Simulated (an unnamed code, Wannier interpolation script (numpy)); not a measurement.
# Strain and the Hall conductivities of NbRu

Aim: follow the Hall conductivities of NbRu as the cell is strained.

Main program and level: unnamed code; PBE, plane waves, spinors with spin–orbit coupling; Wannier interpolation.

## 1. Starting point

Symmetry: P4/mmm, No. 123, tetragonal system. The conventional cell has a = 3.000 Å, b = 3.000 Å, c = 3.380 Å, α = 90.00°, β = 90.00°, γ = 90.00°. Nb has 8 Ru at 2.71 Å and 4 Nb at 3.00 Å nearest. Nearest to Ru lie 8 Nb at 2.71 Å and 4 Ru at 3.00 Å. Farther neighbours are not listed.

As a file:

```cif
data_structure
_symmetry_space_group_name_H-M 'P 1'
_symmetry_Int_Tables_number 1
_cell_length_a 3.0000
_cell_length_b 3.0000
_cell_length_c 3.3800
_cell_angle_alpha 90.000
_cell_angle_beta 90.000
_cell_angle_gamma 90.000
_cell_volume 30.42
loop_
_atom_site_label
_atom_site_type_symbol
_atom_site_fract_x
_atom_site_fract_y
_atom_site_fract_z
_atom_site_occupancy
Nb1 Nb 0.00000 0.00000 0.00000 1
Ru2 Ru 0.50000 0.50000 0.50000 1
```

The cell is taken from the Crystallography Open Database. 

## 2. SCF on spinors, the unnamed code

Without spin–orbit coupling the spin Hall conductivity of a non-magnetic crystal vanishes, so the run uses two-component states. It also sets the energy scale for the windows of the Wannier step. A path through the zone is solved too, as a test for the model.

File input.yaml:

```yaml
crystal:
  lattice:
    - [3.0, 0.0, 0.0]
    - [0.0, 3.0, 0.0]
    - [0.0, 0.0, 3.38]
  atoms:
    - { symbol: Nb, position: [0.0, 0.0, 0.0] }
    - { symbol: Ru, position: [0.5, 0.5, 0.5] }
kpoints:
  mp_grid: { grid: [7, 7, 6] }
  band_path:
    path:
      - [0.0, 0.0, 0.0]
      - [0.0, 0.5, 0.0]
      - [0.5, 0.5, 0.0]
      - [0.0, 0.0, 0.0]
      - [0.0, 0.0, 0.5]
      - [0.0, 0.5, 0.5]
    npoints: 15
scf:
  occupations: { method: fermi_dirac, width: 0.05 }
  n_extra_bands: 25
  max_iter: 120
hamiltonian:
  xc: pbe
magnetization:
  noncollinear: true
  spin_orbit: true
output:
  write_bands: true
  eigenvalues: true
checkpoint:
  write: ck
```

Run with:

```
dft run input.yaml --threads 4 --pin off --max-ram 9216MiB --backend cpu --events-out ev --progress --plain --runs-dir out
```

Numbers of over 12 decimals in the logs are rounded to 6 here.

Output:

```text
scf.n_extra_bands = 25 over 29 filled bands (N_el = 29.0): the run solves 54 bands
Engine: dft, x86_64-unknown-linux-gnu
Pseudopotentials: kind: paw_fr
Pseudopotential: Nb, paw_fr, valence charge 13, recommended cutoff 420 eV (normal), Nb.paw#standard-fr
Pseudopotential: Ru, paw_fr, valence charge 16, recommended cutoff 420 eV (normal), Ru.paw#standard-fr
Functional definition: PBE
[...]
k-point 0: bands = [... 25 lower, 19.3735, 20.3605, 20.3605, 21.9599, 21.9599, 23.4211, 23.4211, 25.4936, ... 21 higher]
  k-point 1: bands = [... 25 lower, 19.4875, 20.5003, 20.5003, 21.3725, 21.3725, 23.3170, 23.3170, 24.5927, ... 21 higher]
  k-point 2: bands = [... 25 lower, 19.8103, 20.0495, 20.0495, 20.8634, 20.8634, 22.6926, 22.6926, 23.0099, ... 21 higher]
  k-point 39: bands = [... 25 lower, 19.0272, 19.1529, 19.1529, 21.3714, 21.3714, 22.3847, 22.3847, 24.7659, ... 21 higher]
[key lines of the parts left out:]
SCF converged after 9 iterations
Magnetization: |M| = 0.0000 μB,  M = (+0.0000, +0.0000, +0.0000) μB
Free energy (F): -10433.889262 eV
Fermi energy:    21.710887 eV
```

Elapsed: 4.1 s, on 4 threads of AMD EPYC 9R14 (Zen 4), shared host; peak memory 0.57 GiB; 15 s of CPU time.

Numbers from this step:

```
Fermi energy : 21.71 eV
```

The run, held to time reversal, converged; its Fermi energy lies at 21.71 eV on this program's zero.

## 3. The Wannier set

Hall sums need up to millions of k-points, far too many to solve directly. Wannier functions carry the Hamiltonian from a coarse mesh to any point. States in the frozen window are kept exactly on the mesh, and the wide outer window gives the s and p orbitals states to project on.

Trial orbitals: Nb 5s, Nb 5p, Nb 4d, Ru 5s, Ru 5p and Ru 4d (36 spinor functions). The windows are counted from the Fermi energy of the run before: outer to 40.5 eV above it, frozen to 3.0 eV.

input.yaml, the sections that differ from step 2:

```yaml
kpoints:
  mp_grid: { grid: [7, 7, 6] }
checkpoint:
  read: ck
output:
  wannier:
    kmesh: [5, 5, 4]
    projections:
      - { species: Nb, l: s, shell: 5 }
      - { species: Nb, l: p, shell: 5 }
      - { species: Nb, l: d, shell: 4 }
      - { species: Ru, l: s, shell: 5 }
      - { species: Ru, l: p, shell: 5 }
      - { species: Ru, l: d, shell: 4 }
    seedname: w
    disentanglement: { window: [14.07, 62.24], frozen_window: [14.07, 24.71] }
# crystal, scf, hamiltonian, magnetization: as in step 2
```

Output:

```text
Nb: the file doesn't list 5p, so it is added from the neutral free atom; the dataset's partial waves leave at most 1.7e-3 of an orbital's norm unspanned inside its sphere
Ru: the file doesn't list 5p, so it is added from the neutral free atom; the dataset's partial waves leave at most 2.3e-2 of an orbital's norm unspanned inside its sphere
[...]
Crystal: 2 atoms, lattice volume = 30.420 Å³
[...]
k-point 0: bands = [... 25 lower, 19.3735, 20.3605, 20.3605, 21.9600, 21.9600, 23.4212, 23.4212, 25.4936, ... 21 higher]
  k-point 1: bands = [... 25 lower, 19.4875, 20.5003, 20.5003, 21.3725, 21.3725, 23.3170, 23.3170, 24.5927, ... 21 higher]
  k-point 2: bands = [... 25 lower, 19.8103, 20.0495, 20.0495, 20.8634, 20.8634, 22.6926, 22.6926, 23.0099, ... 21 higher]
  k-point 39: bands = [... 25 lower, 19.0272, 19.1530, 19.1530, 21.3713, 21.3713, 22.3847, 22.3847, 24.7659, ... 21 higher]
[key lines of the parts left out:]
SCF converged after 3 iterations
Magnetization: |M| = 0.0000 μB,  M = (+0.0000, +0.0000, +0.0000) μB
Free energy (F): -10433.889262 eV
Fermi energy:    21.710897 eV
```

Elapsed: 14 s, on 4 threads; peak memory 0.9 GiB; 45 s of CPU time.

The run warns that some states missed the solver's threshold; the test on the path below shows whether that reached the model.

The run wrote the overlaps, projections and energies for the next step.

## 4. Interpolation on dense meshes

Now the model is summed over the zone. Several meshes show the convergence; the finer ones use the symmetry of the state to skip equivalent points.

A script picks the subspace from the projections, lowers the spread by a short descent, and takes spin and orbital operators from the orthonormalised projections. Pairs of states closer than 0.02 eV are damped in the spin and orbital sums (the key broadening serves the optics alone). Meshes are rounded to multiples of the Wannier mesh, and the results are averaged over the point group, which imposes its zeros and equalities. The tops of the windows are set anew from the energies on the Wannier mesh. 

File berry.in:

```
seed = w
model = projections
fermi_energy = 21.71089
temperature = 300
threads = 4
electrons = 13
meshes = 25 25 20  50 50 40  70 70 56
reduce_mesh = true
outer_window = 14.07 60.57
frozen_window = 14.07 24.71
subspace_iterations = 15
spread_steps = 150
start = atomic
broadening = 0.1
bands_file = bands.tsv
path = 0 0 0  0 0.5 0  0.5 0.5 0  0 0 0  0 0 0.5  0 0.5 0.5
check_window = 1.5
```

Run with:

```
python berry.py berry.in
```

Output:

```text
Wannier interpolation of Berry-phase quantities

 bands 88, functions 36, k-points 100 (5 5 4), neighbours 6
 states in the outer window: 62 to 70; frozen: 16 to 22
 subspace: Omega_I = 33.0242 A^2 after 15 iterations; least singular value of the projections 3.14e-02; spread descent 137 steps; share on the trial orbitals 0.9852
 total spread 39.9020 A^2
   n      centre (A)                     spread (A^2)
   1    0.8209   -0.0004    0.0000     1.3026
   2   -0.8209    0.0005    0.0000     1.3026
   3    0.0000    0.0000   -0.8806     1.2217
   4    0.0000    0.0000   -0.8806     1.2219
   5   -0.8209    0.0001    0.0000     1.3026
   6    0.8210   -0.0001    0.0000     1.3026
[...]
sums are averaged over 32 operations of the point group (16 with time reversal)
 Fermi level of the model for 13 electrons at 300 K: 21.7106 eV (-0 meV from the typed one)

 bands on the path within 1.5 eV of the Fermi level: miss against the run's own, r.m.s. 41.0 meV, largest 234 meV (864 levels)
 model ready after 19 s

 anomalous Hall conductivity at the Fermi level (S/cm)
   mesh            T = 0: yz          zx          xy    |  T: yz          zx          xy       seconds   points summed
   25   25   20          0.0         0.0         0.0  |         0.0         0.0         0.0       6.5     12500
   50   50   40          0.0         0.0         0.0  |         0.0         0.0         0.0       6.8     12600
   70   70   56          0.0         0.0         0.0  |         0.0         0.0         0.0      14.9     28800
 mesh 25 25 20: spin Hall z:xy x:yz y:zx      34.4      83.6     100.3; orbital    4409.9    2822.6    3204.5; Nernst   0.000   0.000   0.000
 mesh 50 50 40: spin Hall z:xy x:yz y:zx      46.0      81.8     108.0; orbital    4421.8    2852.4    3228.2; Nernst   0.000   0.000   0.000
 mesh 70 70 56: spin Hall z:xy x:yz y:zx      46.1      78.0     104.5; orbital    4419.0    2846.8    3267.6; Nernst   0.000   0.000   0.000
 largest part removed by the averaging on the shifted mesh 25 25 20 (noise of model and mesh): ahc 1, shc 2, ohc 172

 at the Fermi level, T = 300 K: states below 13.000, density of states 2.294 /eV a cell
[...]
plasma energies xx yy zz (eV):    7.459    7.459    7.382
[...]
spin Hall conductivity ((hbar/e) S/cm); rows current, columns field
   x         0.0        0.0        0.0
             0.0        0.0       78.0
             0.0     -104.5        0.0
   y         0.0        0.0      -78.0
             0.0        0.0        0.0
           104.5        0.0        0.0
   z         0.0       46.1        0.0
           -46.1        0.0        0.0
             0.0        0.0        0.0
 orbital (atom-centred) Hall conductivity ((hbar/e) S/cm); rows current, columns field
   x         0.0        0.0        0.0
             0.0        0.0     2846.8
             0.0    -3267.6        0.0
   y         0.0        0.0    -2846.8
             0.0        0.0        0.0
          3267.6        0.0        0.0
   z         0.0     4419.0        0.0
         -4419.0        0.0        0.0
             0.0        0.0        0.0
[...]
done after 47 s
```

It took 48 s on 4 threads; peak memory 0.45 GiB.

The model follows the run's bands within 1.5 eV of the Fermi energy to 41 meV r.m.s. and 234 meV at worst, inside the 50 and 400 meV that were set as limits.

On the meshes from coarse to fine the spin Hall component z:xy at 300 K reads 34, 46 and 46 (hbar/e) S/cm. The last step changes it by under 1 %.

T = 300 K, mesh [70, 70, 56]. Spin Hall conductivity against shift of the Fermi energy, zero at the neutral filling; values in (hbar/e) S/cm:

```csv
shift of the Fermi energy (eV),z:xy,x:yz,y:zx
-1.50,-11.7,15.8,-15.8
-1.35,36.9,53.6,91.6
-1.20,-85,87.2,164
-1.05,-77.9,184,176
-0.95,-37.7,205,168
-0.80,-10,339,318
-0.65,21.9,553,525
-0.50,34.1,282,272
-0.35,43.5,171,157
-0.20,51.3,111,93.3
-0.05,42.8,86.8,92.7
0.00,46.1,78,104
0.05,43.9,61.4,110
0.20,55.5,24.7,51
0.35,94.7,11.8,26.5
0.50,133,-202,-186
0.65,138,-119,-135
0.80,591,60.4,61.2
0.95,599,59.2,92.3
1.05,455,-31,52.2
1.20,434,-133,-17
1.35,454,-149,-56.4
1.50,439,54.5,100
```

## 5. Self-consistent run, the unnamed code

The cell is changed (volume strain +0.060, counted from the unstrained cell), and the chain is run anew.

The cell differs from the one that the last finished run ended in (a 3.000 → 3.059 Å, b 3.000 → 3.059 Å, c 3.380 → 3.446 Å).

input.yaml, the sections that differ from step 3:

```yaml
crystal:
  lattice:
    - [3.05883847, 0.0, 0.0]
    - [0.0, 3.05883847, 0.0]
    - [0.0, 0.0, 3.44629134]
  atoms:
    - { symbol: Nb, position: [0.0, 0.0, 0.0] }
    - { symbol: Ru, position: [0.5, 0.5, 0.5] }
kpoints:
  mp_grid: { grid: [7, 7, 6] }
  band_path:
    path:
      - [0.0, 0.0, 0.0]
      - [0.0, 0.5, 0.0]
      - [0.5, 0.5, 0.0]
      - [0.0, 0.0, 0.0]
      - [0.0, 0.0, 0.5]
      - [0.0, 0.5, 0.5]
    npoints: 15
output:
  write_bands: true
  eigenvalues: true
checkpoint:
  write: ck
# scf, hamiltonian, magnetization: as in step 3
```

Run with:

```
dft run input.yaml --threads 4 --pin off --max-ram 9216MiB --backend cpu --events-out ev --progress --plain --runs-dir out
```

Output:

```text
[...]
Crystal: 2 atoms, lattice volume = 32.245 Å³
Basis set: ecut = 420 eV, 643 PW (Γ)
Bands: 54, of which v1, the nominal top of the filled ones, is band 29 counted from 1 (28 counted from 0)
Symmetry: 16 space group operations + 16 with time reversal
[...]
k-points: 40 of 294
Projection manifold: j_resolved (fully-relativistic pseudo-atomic orbitals)
[...]
k-point 0: bands = [... 25 lower, 18.1143, 19.0184, 19.0184, 20.5225, 20.5225, 21.8589, 21.8589, 23.7575, ... 21 higher]
  k-point 1: bands = [... 25 lower, 18.2169, 19.1478, 19.1478, 19.9946, 19.9946, 21.7549, 21.7549, 22.9413, ... 21 higher]
  k-point 2: bands = [... 25 lower, 18.5087, 18.7825, 18.7825, 19.4860, 19.4860, 21.1416, 21.1416, 21.4901, ... 21 higher]
  k-point 39: bands = [... 25 lower, 17.7593, 17.8563, 17.8563, 19.9455, 19.9455, 20.8669, 20.8669, 23.1094, ... 21 higher]
[key lines of the parts left out:]
SCF converged after 9 iterations
Magnetization: |M| = 0.0000 μB,  M = (+0.0000, +0.0000, +0.0000) μB
Free energy (F): -10433.948426 eV
Fermi energy:    20.268290 eV
```

The job ended after 4.3 s (4 threads; peak memory 0.58 GiB; 16 s of CPU time).

Read from the output:

```yaml
fermi_energy: 20.27 eV
```

The run, held to time reversal, converged; its Fermi energy lies at 20.27 eV on this program's zero.

## 6. Overlaps and projections

The Wannier step is made anew for this run.

Trial orbitals: Nb 5s, Nb 5p, Nb 4d, Ru 5s, Ru 5p and Ru 4d (36 spinor functions). The windows are counted from the Fermi energy of the run before: outer to 39.0 eV above it, frozen to 3.0 eV.

input.yaml, the sections that differ from step 5:

```yaml
kpoints:
  mp_grid: { grid: [7, 7, 6] }
checkpoint:
  read: ck
output:
  wannier:
    kmesh: [5, 5, 4]
    projections:
      - { species: Nb, l: s, shell: 5 }
      - { species: Nb, l: p, shell: 5 }
      - { species: Nb, l: d, shell: 4 }
      - { species: Ru, l: s, shell: 5 }
      - { species: Ru, l: p, shell: 5 }
      - { species: Ru, l: d, shell: 4 }
    seedname: w
    disentanglement: { window: [12.86, 59.25], frozen_window: [12.86, 23.27] }
# crystal, scf, hamiltonian, magnetization: as in step 5
```

Output:

```text
[...]
Crystal: 2 atoms, lattice volume = 32.245 Å³
Basis set: ecut = 420 eV, 643 PW (Γ)
Bands: 54, of which v1, the nominal top of the filled ones, is band 29 counted from 1 (28 counted from 0)
Symmetry: 16 space group operations + 16 with time reversal
[...]
k-points: 40 of 294
Projection manifold: j_resolved (fully-relativistic pseudo-atomic orbitals)
[...]
k-point 0: bands = [... 25 lower, 18.1143, 19.0184, 19.0184, 20.5226, 20.5226, 21.8589, 21.8589, 23.7576, ... 21 higher]
  k-point 1: bands = [... 25 lower, 18.2169, 19.1478, 19.1478, 19.9946, 19.9946, 21.7549, 21.7549, 22.9413, ... 21 higher]
  k-point 2: bands = [... 25 lower, 18.5087, 18.7825, 18.7825, 19.4860, 19.4860, 21.1416, 21.1416, 21.4901, ... 21 higher]
  k-point 39: bands = [... 25 lower, 17.7593, 17.8563, 17.8563, 19.9455, 19.9455, 20.8669, 20.8669, 23.1095, ... 21 higher]
[key lines of the parts left out:]
SCF converged after 3 iterations
Magnetization: |M| = 0.0000 μB,  M = (+0.0000, +0.0000, +0.0000) μB
Free energy (F): -10433.948426 eV
Fermi energy:    20.268298 eV
```

Elapsed: 15 s, on 4 threads; peak memory 0.9 GiB.

The run warns that some states missed the solver's threshold; the test on the path below shows whether that reached the model.

The run wrote the overlaps, projections and energies for the next step.

## 7. Interpolation on dense meshes

The script again builds its own model from the overlaps and sums it.

File berry.in:

```
seed = w
model = projections
fermi_energy = 20.26829
temperature = 300
threads = 4
electrons = 13
meshes = 20 20 16  45 45 36  70 70 56
reduce_mesh = true
outer_window = 12.86 58.12
frozen_window = 12.86 23.27
subspace_iterations = 15
spread_steps = 150
start = atomic
broadening = 0.1
bands_file = bands.tsv
path = 0 0 0  0 0.5 0  0.5 0.5 0  0 0 0  0 0 0.5  0 0.5 0.5
check_window = 1.5
```

Run with:

```
python berry.py berry.in
```

Output:

```text
Wannier interpolation of Berry-phase quantities

 bands 88, functions 36, k-points 100 (5 5 4), neighbours 6
 states in the outer window: 62 to 70; frozen: 16 to 24
 subspace: Omega_I = 33.3641 A^2 after 15 iterations; least singular value of the projections 3.53e-02; spread descent 149 steps; share on the trial orbitals 0.9857
 total spread 40.3255 A^2
   n      centre (A)                     spread (A^2)
   1    0.8275   -0.0001    0.0000     1.3186
   2   -0.8275   -0.0004    0.0000     1.3187
   3    0.0000    0.0001   -0.8853     1.2418
   4    0.0000    0.0000    0.8853     1.2419
   5   -0.8274    0.0002    0.0000     1.3183
   6    0.8275    0.0002    0.0000     1.3183
[...]
sums are averaged over 32 operations of the point group (16 with time reversal)
 Fermi level of the model for 13 electrons at 300 K: 20.2702 eV (+2 meV from the typed one)

 bands on the path within 1.5 eV of the Fermi level: miss against the run's own, r.m.s. 33.7 meV, largest 290 meV (970 levels)
 model ready after 18 s

 anomalous Hall conductivity at the Fermi level (S/cm)
   mesh            T = 0: yz          zx          xy    |  T: yz          zx          xy       seconds   points summed
   20   20   16          0.0         0.0         0.0  |         0.0         0.0         0.0       3.5      6400
   45   45   36          0.0         0.0         0.0  |         0.0         0.0         0.0       4.6      7500
   70   70   56          0.0         0.0         0.0  |         0.0         0.0         0.0      15.6     28800
 mesh 20 20 16: spin Hall z:xy x:yz y:zx      38.7      64.4      98.0; orbital    4331.3    3035.4    3036.4; Nernst   0.000   0.000   0.000
 mesh 45 45 36: spin Hall z:xy x:yz y:zx      44.2      82.6     109.3; orbital    4231.9    2975.6    3271.8; Nernst   0.000   0.000   0.000
 mesh 70 70 56: spin Hall z:xy x:yz y:zx      49.6      80.0     112.8; orbital    4247.7    2976.3    3282.8; Nernst   0.000   0.000   0.000
 largest part removed by the averaging on the shifted mesh 20 20 16 (noise of model and mesh): ahc 8, shc 26, ohc 139

 at the Fermi level, T = 300 K: states below 13.000, density of states 2.457 /eV a cell
[...]
plasma energies xx yy zz (eV):    7.034    7.034    6.981
[...]
spin Hall conductivity ((hbar/e) S/cm); rows current, columns field
   x         0.0        0.0        0.0
             0.0        0.0       80.0
             0.0     -112.8        0.0
   y         0.0        0.0      -80.0
             0.0        0.0        0.0
           112.8        0.0        0.0
   z         0.0       49.6        0.0
           -49.6        0.0        0.0
             0.0        0.0        0.0
 orbital (atom-centred) Hall conductivity ((hbar/e) S/cm); rows current, columns field
   x         0.0        0.0        0.0
             0.0        0.0     2976.3
             0.0    -3282.8        0.0
   y         0.0        0.0    -2976.3
             0.0        0.0        0.0
          3282.8        0.0        0.0
   z         0.0     4247.7        0.0
         -4247.7        0.0        0.0
             0.0        0.0        0.0
[...]
done after 42 s
```

It took 42 s on 4 threads; peak memory 0.47 GiB.

The model follows the run's bands within 1.5 eV of the Fermi energy to 34 meV r.m.s. and 290 meV at worst, inside the 50 and 400 meV that were set as limits.

On the meshes from coarse to fine the spin Hall component z:xy at 300 K reads 39, 44 and 50 (hbar/e) S/cm. The last step changes it by about 11 %, so the sum is not converged.

(Continued in part 2 of 2.)

[Logs and program files are shortened in this print: banners, set-up blocks, solver, clock and traceback lines can be left out without a mark of their own.]

[Logs are printed without paths, hosts, clocks, repeated set-up lines and the standing remarks that a program may print on its own settings, such as how far it seeks lower states.]

[Hosts, paths, dates, database ids (printed as entryN), source tags and the programs' standing remarks are cut or masked in the printed files.]

[Where a cell is said to come from a database of computed structures, the database is the Materials Project.]

[Lattice constants of own cells that a recipe calls measured were typed without a cited source.]
